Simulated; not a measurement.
# Bands by layer and vacuum level of the (100) face of hcp Re (12-atom slab)

Aim: the bands that angle-resolved photoemission would see on the (100) face of hcp Re (12-atom slab), and the vacuum level. Spin–orbit coupling is left out of the bands unless a step names it.

Program: an electronic-structure code. Level of theory: DFT, PBEsol, plane-wave PAW, default files, scalar-relativistic. Results are calculated unless marked as measured.

This is a report of a sequence of runs, with most program output left out.

## (1) The structure

Symmetry: P6_3/mmc, No. 194, hexagonal system. The conventional cell has a = 2.761 Å, b = 2.761 Å, c = 4.458 Å, α = 90.00°, β = 90.00°, γ = 120.00°. Nearest to Re lie 12 Re at 2.74 to 2.76 Å.

## (2) The crystal that the slab is cut from

The crystal itself, as given and without relaxation, is the reference for what the surface changes.

input.yaml reads:

```yaml
crystal:
  lattice:
    - [2.7608, 0.0, 0.0]
    - [-1.3804, 2.3909229348, 0.0]
    - [0.0, 0.0, 4.4582]
  atoms:
    - { symbol: Re, position: [0.6666666667, 0.3333333333, 0.75] }
    - { symbol: Re, position: [0.3333333333, 0.6666666667, 0.25] }
kpoints:
  mp_grid: { grid: [12, 12, 6] }
scf:
  occupations: { method: fermi_dirac, width: 0.05 }
  n_extra_bands: 4
hamiltonian:
  xc: pbesol
  pseudopotentials: { kind: paw }
output:
  forces: true
  stress: true
```

The run is started by

```sh
dft run input.yaml --threads 4 --pin off --max-ram 12288MiB --backend cpu --events-out ev --progress --plain --runs-dir out
```

The job ended after 1.7 s (4 threads of Intel Xeon at 2.50GHz (Skylake/Cascade Lake), shared host; peak memory 0.35 GiB; 4 s of CPU time).

This step gave:

```yaml
free_energy: -21474.4950 eV
energy_at_zero_smearing: -21474.4884 eV
smearing_term_ts: 0.01320 eV
fermi_energy: 23.79 eV
symmetry_operations: 24
pressure: -3.970 GPa
```

At this lattice the functional leaves a pressure of -4.0 GPa, which narrows the bands against the functional's own equilibrium.

The run ends at a pressure of -3.97 GPa.

## (3) Relaxation

System of this step: Re. The cell holds 12 atoms: 12 Re. Cell: a = 2.761 Å, b = 4.458 Å, c = 26.752 Å, α = 90.0°, β = 90.0°, γ = 90.0°. It derives from Re. How the cell was made: stoichiometric; both faces alike. Regions: L1, 1 atom (1 Re); L2, 1 atom (1 Re); L3, 1 atom (1 Re); mid, 4 atoms (4 Re); rest, 5 atoms (5 Re). Vacuum lies along c.

Levels and vacuum steps follow bond lengths, so the atoms are relaxed first. 4 atoms are held to stand for the bulk.

input.yaml reads:

```yaml
crystal:
  lattice:
    - [2.7608, 0.0, 0.0]
    - [0.0, 4.4582, 0.0]
    - [0.0, 0.0, 26.7515889855]
  atoms:
    - { symbol: Re, position: [1.0, 0.25, 0.7383333] }
    - { symbol: Re, position: [0.5, 0.75, 0.708541638] }
    - { symbol: Re, position: [0.5, 0.25, 0.648958313] }
    - { symbol: Re, position: [1.0, 0.75, 0.61916665] }
    - { symbol: Re, position: [1.0, 0.25, 0.559583325] }
    - { symbol: Re, position: [0.5, 0.75, 0.529791663] }
    - { symbol: Re, position: [0.5, 0.25, 0.470208337] }
    - { symbol: Re, position: [1.0, 0.75, 0.440416675] }
    - { symbol: Re, position: [1.0, 0.25, 0.38083335] }
    - { symbol: Re, position: [0.5, 0.75, 0.351041687] }
    - { symbol: Re, position: [0.5, 0.25, 0.291458362] }
    - { symbol: Re, position: [1.0, 0.75, 0.2616667] }
kpoints:
  mp_grid: { grid: [12, 8, 1] }
scf:
  occupations: { method: fermi_dirac, width: 0.05 }
  n_extra_bands: 11
hamiltonian:
  xc: pbesol
  pseudopotentials: { kind: paw }
output:
  forces: true
  write_potential: true
  volumetric_format: []
relax:
  f_tol: 0.03
  max_steps: 45
  constraints: [{ sites: [4, 5, 6, 7] }]
```

Wall time 2.1 min (4 threads); peak memory 1.5 GiB.

The steps of the relaxation:

| step | energy less that of the first step (eV) | largest force component (eV/Å) |
| --- | --- | --- |
| 1 | 0.0000 | 1.6377 |
| 2 | -0.1259 | 1.4951 |
| 3 | -0.2510 | 0.1695 |
| 4 | -0.2566 | 0.0137 |
| 5 | -0.2566 | 0.0136 |

The run keeps the 8 symmetry operations that it works with, so distortions that break them were not tested.

The atoms that moved most (Å):

| atom | dx | dy | dz | length |
| --- | --- | --- | --- | --- |
| Re1 | 0.000 | 0.000 | -0.161 | 0.161 |
| Re12 | 0.000 | 0.000 | 0.161 | 0.161 |
| Re11 | 0.000 | 0.000 | 0.019 | 0.019 |
| Re2 | 0.000 | 0.000 | -0.019 | 0.019 |
| Re3 | 0.000 | 0.000 | -0.015 | 0.015 |
| Re10 | 0.000 | 0.000 | 0.015 | 0.015 |

Final coordinates:

```cif
data_structure
_symmetry_space_group_name_H-M 'P 1'
_symmetry_Int_Tables_number 1
_cell_length_a 2.7608
_cell_length_b 4.4582
_cell_length_c 26.7516
_cell_angle_alpha 90.000
_cell_angle_beta 90.000
_cell_angle_gamma 90.000
_cell_volume 329.26
loop_
_atom_site_label
_atom_site_type_symbol
_atom_site_fract_x
_atom_site_fract_y
_atom_site_fract_z
_atom_site_occupancy
Re1 Re 0.00000 0.25000 0.73233 1
Re2 Re 0.50000 0.75000 0.70784 1
Re3 Re 0.50000 0.25000 0.64839 1
Re4 Re 0.00000 0.75000 0.61930 1
Re5 Re 0.00000 0.25000 0.55958 1
Re6 Re 0.50000 0.75000 0.52979 1
Re7 Re 0.50000 0.25000 0.47021 1
Re8 Re 0.00000 0.75000 0.44042 1
Re9 Re 0.00000 0.25000 0.38070 1
Re10 Re 0.50000 0.75000 0.35161 1
Re11 Re 0.50000 0.25000 0.29216 1
Re12 Re 0.00000 0.75000 0.26767 1
```

Numbers from this step:

```
free energy               : -128841.8940 eV
energy at zero smearing   : -128841.8443 eV
smearing term TS          : 0.09944 eV
Fermi energy              : 10.64 eV
symmetry operations       : 8
work function, upper face : 4.799 eV
work function, lower face : 4.799 eV
```

The relaxation ends 21 meV an atom lower, with a largest force component of 0.014 eV/Å on the free atoms.

## (4) Layer-resolved bands, DOS and potential

The main run: bands along the zone's path, each state's share in the top and middle regions, the DOS and the planar potential.

input.yaml reads:

```yaml
crystal:
  lattice:
    - [2.7608, 0.0, 0.0]
    - [0.0, 4.4582, 0.0]
    - [0.0, 0.0, 26.7515889855]
  atoms:
    - { symbol: Re, position: [1.0, 0.25, 0.73232943] }
    - { symbol: Re, position: [0.5, 0.75, 0.7078430307] }
    - { symbol: Re, position: [0.5, 0.25, 0.6483869802] }
    - { symbol: Re, position: [1.0, 0.75, 0.6193047461] }
    - { symbol: Re, position: [1.0, 0.25, 0.559583325] }
    - { symbol: Re, position: [0.5, 0.75, 0.529791663] }
    - { symbol: Re, position: [0.5, 0.25, 0.470208337] }
    - { symbol: Re, position: [1.0, 0.75, 0.440416675] }
    - { symbol: Re, position: [1.0, 0.25, 0.3806952539] }
    - { symbol: Re, position: [0.5, 0.75, 0.3516130198] }
    - { symbol: Re, position: [0.5, 0.25, 0.2921569693] }
    - { symbol: Re, position: [1.0, 0.75, 0.26767057] }
kpoints:
  mp_grid: { grid: [14, 8, 1] }
scf:
  occupations: { method: fermi_dirac, width: 0.05 }
  n_extra_bands: 12
hamiltonian:
  xc: pbesol
  pseudopotentials: { kind: paw }
output:
  forces: true
  write_potential: true
  volumetric_format: []
  efg: { contact_densities: true }
  dos:
    projected: true
    de: 0.05
    e_range: [-30, 12]
    method: { smearing: { sigma: 0.15, scheme: gaussian } }
  eigenstates:
    kpoints:
      - [0.5, 0.0, 0.0]
      - [0.45833333, 0.0, 0.0]
      - [0.41666667, 0.0, 0.0]
      - [0.375, 0.0, 0.0]
      - [0.33333333, 0.0, 0.0]
      - [0.29166667, 0.0, 0.0]
      # [... 28 more points ...]
      - [0.5, 0.16666667, 0.0]
      - [0.5, 0.08333333, 0.0]
    e_range: [-8.0, 4.0]
    unfold:
      supercell_matrix: [[1, 0, 0], [0, 1, 0], [0, 0, 1]]
      layers:
        axis: 3
        edges: [0.118147, 0.366154, 0.401515, 0.598485, 0.633845, 0.881852]
```

It took 80 s on 4 threads; peak memory 1.7 GiB.

Numbers from this step:

```yaml
free_energy: -128841.9043 eV
energy_at_zero_smearing: -128841.8584 eV
smearing_term_ts: 0.09161 eV
fermi_energy: 10.65 eV
zero_of_energy: Fermi level
share_of_occupied_states_in_no_projected_shell: 0.0212 of the occupied states in the window
dos_at_the_fermi_level: 11.29 states/eV/cell
work_function_upper_face: 4.782 eV
work_function_lower_face: 4.782 eV
```

A(k,E), total over k along the path and E. Zero: Fermi level.

Ten even steps from '_' (0.3 eV⁻¹) to '@' (14.7 eV⁻¹), each cell a mean:
```
::::--::::--++--::::::--::::--==::--::::::::::::..__..--==----==--::::::::
____........::==--::::::--==**--::::====------::::::==++++==--==::::..____
______......::--====++++++++++==::--++==========++**####******----::::..__
::::......::--==******++++++==----==--==------==++++====--========--::::::
====----::--==****##########++==++++======::----::------------------======
++====++========**##%%@@@@########==--==++++--::::------::----::------==++
==++++++****++****##%%%%%%######********++**++==--==----::::::::::------==
********++++****++++==++++****++++********++******++----::::::::::--==++**
++++++====++++====--======--================++****++--::::......------==++
::::::--====::------------==--------::::------++==--::........::::::..--::
----======--==------::......--::::------==++++----------------::----====--
----------==------....______..::::----====++**%%####**++++======----++==--
......::--====--..............::----========----==++++********++==++--....
::::::------==--::..________::::::::::::......::::::::::::::----======::::
::::----==--====----..............________..::....::::::........----==--::
##****++++++======------::::::::::......::::..::--::::----------------++##
****++==--::::::------::::::::::::::::::::::======------------======--==**
====--::..____....::--------::::::------==++----==++++++++++++==--::--====
__....::....____....::::::--::::--======--::::--::....::--------::::::..__
________..__________........::::::::::::::::::..______________......______
__________..____________..______....::::::..______________________________
__________..______________________......__________________________________
```
Columns: k along the path (Å⁻¹) from 0 to 3.69 (not evenly spaced); rows upwards: E (eV) from -7.7 to 1.08.

A(k,E), top over k along the path and E. Zero: Fermi level.

Values in eV⁻¹, 12 rows by 16 columns, each cell a mean:
```
1.28 1.38 1.62 1.63 1.24 1.48 1.67 1.31 1.51 1.41 1.04 1.28 1.73 1.56 1.43 1.22
0.47 0.56 0.92 1.82 2.24 2.16 2.01 1.57 1.66 1.77 1.82 2.12 1.94 1.67 1.18 0.71
1.68 1.28 1.24 2.16 2.89 2.87 1.99 1.93 1.72 1.23 1.22 1.64 1.35 1.36 1.35 1.62
1.73 2.22 2.19 2.47 2.95 3.07 2.76 2.50 2.31 2.34 2.03 1.49 1.11 1.08 1.27 1.54
1.79 1.71 2.31 1.95 1.59 1.69 1.86 1.76 1.88 1.96 2.17 1.34 0.84 0.81 1.32 1.70
1.52 1.89 1.53 1.28 1.10 0.85 1.12 1.21 1.32 1.88 1.62 1.34 0.99 0.96 1.27 1.49
1.55 1.43 1.58 1.08 0.50 0.41 0.77 1.36 1.54 1.82 2.26 2.17 2.05 1.80 1.64 1.66
0.97 1.15 1.39 1.20 0.58 0.46 0.71 0.68 0.64 0.87 1.20 1.01 0.87 1.08 1.49 1.03
2.09 1.88 1.59 1.50 1.28 1.08 0.88 0.87 0.90 0.91 0.97 1.29 1.49 1.57 1.53 1.95
1.24 0.92 0.51 0.73 1.15 1.13 0.97 1.12 1.35 1.39 1.45 1.59 1.73 1.58 1.22 1.30
0.20 0.40 0.42 0.33 0.60 0.78 0.97 1.12 1.06 0.85 0.38 0.30 0.45 0.56 0.52 0.24
0.08 0.11 0.34 0.32 0.27 0.27 0.37 0.49 0.50 0.21 0.09 0.09 0.10 0.11 0.10 0.08
```
Columns: k along the path (Å⁻¹) from 0 to 3.69 (not evenly spaced); rows upwards: E (eV) from -7.7 to 1.08.

A(k,E), middle over k along the path and E. Zero: Fermi level.

Values in eV⁻¹, 12 rows by 16 columns, each cell a mean:
```
0.39 0.52 1.30 1.49 1.13 1.40 2.15 1.15 1.11 0.94 0.63 1.27 2.21 2.15 0.88 0.37
0.60 0.84 1.15 2.29 2.66 2.70 1.82 1.85 2.34 2.19 3.21 3.90 3.17 2.50 1.43 0.69
2.32 2.10 2.49 3.39 4.01 4.15 3.39 2.53 2.08 2.02 1.75 1.46 1.77 1.93 2.32 2.71
3.12 3.03 2.93 3.19 4.06 4.10 3.44 3.02 3.09 2.73 1.47 1.90 1.61 1.61 1.95 2.64
3.32 2.98 2.37 2.27 2.18 2.25 2.50 2.66 2.45 2.87 3.78 2.27 1.46 1.38 1.76 2.82
1.27 1.79 2.05 2.00 2.02 1.87 1.80 1.76 1.88 2.39 1.96 1.49 1.41 1.47 1.51 1.50
0.89 1.19 2.16 1.77 0.89 0.68 1.27 1.86 2.35 2.89 3.50 3.62 3.10 2.65 2.36 1.12
1.52 2.19 2.32 1.83 0.78 0.58 1.20 1.22 0.97 0.67 0.82 1.39 1.57 1.90 2.51 1.75
3.57 2.89 2.52 2.19 1.85 1.56 1.17 0.78 0.57 1.04 1.93 1.54 1.66 1.76 1.94 3.28
2.57 1.77 0.82 1.11 1.61 1.58 1.21 1.64 2.27 2.55 2.43 2.83 2.64 2.32 1.98 2.51
0.40 0.82 0.60 0.46 0.86 1.12 1.52 1.82 1.54 1.46 0.83 0.57 0.94 1.19 1.12 0.49
0.13 0.23 0.55 0.40 0.36 0.37 0.53 0.82 1.20 0.51 0.16 0.14 0.17 0.19 0.18 0.14
```
Columns: k along the path (Å⁻¹) from 0 to 3.69 (not evenly spaced); rows upwards: E (eV) from -7.7 to 1.08.

Peaks of A(k,E) at the labelled points: for each region the eleven nearest the zero at most, each over 6 % of that point's highest, and the highest may be left out; weight and spread sum the levels within three half widths or 0.3 eV, so near peaks share levels. Peaks of the spectral function, the first 40 of 102 rows:

| point | weight on | E (eV) | A (1/eV) | weight near the peak | rms spread of levels (eV) |
| --- | --- | --- | --- | --- | --- |
| X | total | -5.76 | 8.244 | 11 | 0.239 |
| X | total | -5.32 | 13.41 | 14 | 0.279 |
| X | total | -4.34 | 4.607 | 2 | 0.006 |
| X | total | -3.46 | 6.655 | 5 | 0.156 |
| X | total | -2.1 | 10.11 | 9 | 0.189 |
| X | total | -1.4 | 7.896 | 11 | 0.386 |
| X | total | -0.96 | 8.061 | 10 | 0.337 |
| X | total | 1.06 | 5.336 | 4 | 0.146 |
| X | top | -5.34 | 3.299 | 2.922 | 0.234 |
| X | top | -4.34 | 1.272 | 0.574 | 0.006 |
| X | top | -3.46 | 2.605 | 1.936 | 0.145 |
| X | top | -1.9 | 2.453 | 2.271 | 0.232 |
| X | top | -0.98 | 2.339 | 2.245 | 0.278 |
| X | top | -0.56 | 1.567 | 2.042 | 0.229 |
| X | top | 1.04 | 2.323 | 1.792 | 0.145 |
| X | middle | -5.8 | 3.616 | 3.886 | 0.261 |
| X | middle | -5.22 | 4.736 | 4.697 | 0.259 |
| X | middle | -4.34 | 1.722 | 0.759 | 0.006 |
| X | middle | -3.16 | 1.424 | 0.983 | 0.213 |
| X | middle | -2.18 | 4.38 | 3.311 | 0.152 |
| X | middle | -1.4 | 4.116 | 3.629 | 0.296 |
| X | middle | -0.9 | 2.57 | 4.382 | 0.363 |
| X | middle | -0.64 | 2.692 | 2.229 | 0.191 |
| Γ | total | -7.04 | 2.293 | 2 | 0.282 |
| Γ | total | -6.44 | 4.559 | 5 | 0.221 |
| Γ | total | -6.04 | 5.745 | 6 | 0.278 |
| Γ | total | -5.26 | 5.892 | 5 | 0.264 |
| Γ | total | -3.92 | 2.289 | 1 | 0 |
| Γ | total | -2.68 | 5.987 | 5 | 0.199 |
| Γ | total | -2.36 | 6.351 | 8 | 0.347 |
| Γ | total | -1.16 | 15.71 | 18 | 0.307 |
| Γ | total | 0.2 | 8.229 | 7 | 0.247 |
| Γ | total | 1.02 | 4.619 | 4 | 0.29 |
| Γ | top | -7.04 | 0.611 | 0.423 | 0.267 |
| Γ | top | -6.42 | 1.111 | 1.194 | 0.214 |
| Γ | top | -6.04 | 1.391 | 1.414 | 0.27 |
| Γ | top | -5.26 | 1.48 | 1.293 | 0.268 |
| Γ | top | -3.92 | 0.601 | 0.27 | 0 |
| Γ | top | -2.34 | 1.476 | 1.853 | 0.345 |
| Γ | top | -1.9 | 2.139 | 2.608 | 0.353 |

The DOS has structure finer than the step of the table below, so its rows give means over 0.5 eV, whole bins alone (the curve runs from -11.6 to 0.825 eV). Peaks (eV: height): total -5.28: 13.1, -4.28: 12.7, -3.17: 15.4, -1.27: 17.5; Re 5d -5.17: 11.3, -4.28: 11.3, -3.17: 14.0, -1.27: 15.7; Re 6s -8.88: 0.919, -8.38: 1.10, -6.47: 3.02, -0.78: 1.22; Re 6p* -3.17: 0.463, -0.78: 0.915.

* holds the states left over by the projection beside any projected weight of its own. DOS against E, zero at the Fermi level; means over each step; values in states/eV/cell:

| E (eV) | total | Re 5d | Re 6s | Re 6p* |
| --- | --- | --- | --- | --- |
| -10.5 | 0 | 0 | 0 | 0 |
| -10.0 | 0.0232 | 3.5e-5 | 0.0230 | 1.4e-4 |
| -9.5 | 0.298 | 9.4e-4 | 0.294 | 0.00296 |
| -9.0 | 0.671 | 0.00853 | 0.650 | 0.0125 |
| -8.5 | 0.776 | 0.0241 | 0.732 | 0.0201 |
| -8.0 | 1.07 | 0.0671 | 0.973 | 0.0320 |
| -7.5 | 1.46 | 0.161 | 1.25 | 0.0482 |
| -7.0 | 2.10 | 0.463 | 1.57 | 0.0667 |
| -6.5 | 6.28 | 3.53 | 2.64 | 0.114 |
| -6.0 | 9.09 | 6.36 | 2.58 | 0.147 |
| -5.5 | 11.1 | 9.04 | 1.92 | 0.176 |
| -5.0 | 10.5 | 9.13 | 1.21 | 0.182 |
| -4.5 | 9.91 | 8.67 | 1.00 | 0.231 |
| -4.0 | 10.8 | 9.93 | 0.643 | 0.262 |
| -3.5 | 13.1 | 12.0 | 0.759 | 0.345 |
| -3.0 | 11.8 | 10.8 | 0.664 | 0.365 |
| -2.5 | 11.2 | 10.3 | 0.544 | 0.309 |
| -2.0 | 16.1 | 14.6 | 0.922 | 0.504 |
| -1.5 | 16.6 | 15.0 | 1.02 | 0.575 |
| -1.0 | 16.1 | 14.3 | 1.07 | 0.760 |
| -0.5 | 13.3 | 11.6 | 0.906 | 0.768 |
| 0.0 | 11.2 | 9.73 | 0.739 | 0.722 |
| 0.5 | 8.13 | 7.12 | 0.464 | 0.553 |

This run's widths, added to any smearing of the DOS itself: Gaussian 0.2 eV, Lorentzian 0.05 eV plus 0.03 an eV of depth. Intensity against binding energy, zero at the Fermi level; values in % of the maximum within 13 eV:

| binding energy (eV) | 21.2 eV | 150 eV | 1486.7 eV | 2984.3 eV | 5414.7 eV |
| --- | --- | --- | --- | --- | --- |
| -1.0 | 0.964 | 0.972 | 0.972 | 0.974 | 0.980 |
| -0.5 | 1.83 | 1.84 | 1.84 | 1.84 | 1.85 |
| 0.0 | 34.6 | 34.8 | 34.6 | 34.6 | 34.7 |
| 0.5 | 76.1 | 75.9 | 76.4 | 76.5 | 76.7 |
| 1.0 | 92.8 | 92.4 | 93.3 | 93.4 | 93.5 |
| 1.5 | 97.7 | 97.5 | 97.7 | 97.7 | 97.7 |
| 2.0 | 94.7 | 94.0 | 94.9 | 94.8 | 94.7 |
| 2.5 | 68.3 | 67.9 | 68.2 | 68.1 | 67.9 |
| 3.0 | 71.2 | 70.8 | 71.2 | 71.1 | 71.0 |
| 3.5 | 76.6 | 76.4 | 76.7 | 76.7 | 76.6 |
| 4.0 | 63.0 | 61.9 | 63.8 | 63.9 | 63.9 |
| 4.5 | 55.8 | 56.1 | 56.9 | 57.2 | 57.7 |
| 5.0 | 57.9 | 59.2 | 59.1 | 59.4 | 60.1 |
| 5.5 | 55.4 | 58.0 | 57.5 | 58.2 | 59.7 |
| 6.0 | 39.7 | 44.4 | 42.5 | 43.6 | 46.0 |
| 6.5 | 22.9 | 28.4 | 25.9 | 27.0 | 29.7 |
| 7.0 | 5.98 | 10.1 | 7.82 | 8.58 | 10.4 |
| 7.5 | 2.64 | 5.98 | 4.09 | 4.70 | 6.19 |
| 8.0 | 1.47 | 4.10 | 2.60 | 3.07 | 4.24 |
| 8.5 | 0.901 | 2.91 | 1.76 | 2.13 | 3.03 |
| 9.0 | 0.612 | 2.24 | 1.31 | 1.61 | 2.34 |
| 9.5 | 0.435 | 1.26 | 0.800 | 0.954 | 1.33 |
| 10.0 | 0.334 | 0.572 | 0.442 | 0.487 | 0.596 |
| 10.5 | 0.272 | 0.368 | 0.317 | 0.335 | 0.379 |
| 11.0 | 0.229 | 0.287 | 0.257 | 0.268 | 0.295 |
| 11.5 | - | 0.236 | 0.215 | 0.223 | 0.243 |

Maxima picked by a test of local sharpness, so broad peaks and shoulders can be missing; peaks within 0.45 eV of a curve's cut are left out. Valence peaks, by row:

| photon energy (eV) | binding energy (eV) | height (% of the maximum within 13 eV) | main shell | its share (%) |
| --- | --- | --- | --- | --- |
| 21.2 | 5.2 | 63.82 | Re 5d | 99.72 |
| 21.2 | 4.2 | 64.65 | Re 5d | 99.7 |
| 21.2 | 3.2 | 82.62 | Re 5d | 99.66 |
| 21.2 | 1.35 | 100 | Re 5d | 99.58 |
| 150 | 5.2 | 65.53 | Re 5d | 92.97 |
| 150 | 4.2 | 63.83 | Re 5d | 95.78 |
| 150 | 3.25 | 82.57 | Re 5d | 96.77 |
| 150 | 1.35 | 100 | Re 5d | 96.57 |
| 150 | 0.9 | 92.51 | Re 5d | 96.07 |
| 1487 | 5.2 | 65.35 | Re 5d | 97 |
| 1487 | 4.2 | 65.72 | Re 5d | 98.22 |
| 1487 | 3.2 | 82.57 | Re 5d | 98.59 |
| 1487 | 1.35 | 100 | Re 5d | 98.45 |
| 1487 | 0.9 | 93.52 | Re 5d | 98.21 |
| 2984 | 5.2 | 65.81 | Re 5d | 95.82 |
| 2984 | 4.2 | 65.92 | Re 5d | 97.51 |
| 2984 | 3.2 | 82.52 | Re 5d | 98.01 |
| 2984 | 1.35 | 100 | Re 5d | 97.83 |
| 2984 | 0.9 | 93.69 | Re 5d | 97.49 |
| 5415 | 5.25 | 66.89 | Re 5d | 92.68 |
| 5415 | 4.2 | 66.15 | Re 5d | 95.8 |
| 5415 | 3.2 | 82.42 | Re 5d | 96.65 |
| 5415 | 1.35 | 100 | Re 5d | 96.35 |
| 5415 | 0.9 | 93.93 | Re 5d | 95.81 |

[end of part 1 of 2]

[Logs are printed without paths, hosts, clocks, repeated set-up lines and the standing remarks that a program may print on its own settings, such as how far it seeks lower states.]

[Hosts, paths, dates, database ids (printed as entryN), source tags and the programs' standing remarks are cut or masked in the printed files.]

[Maps of the electrostatic potential energy from the program leave out the sawtooth potential of an applied field or a dipole correction, so their vacuum need not be flat; work functions include it.]
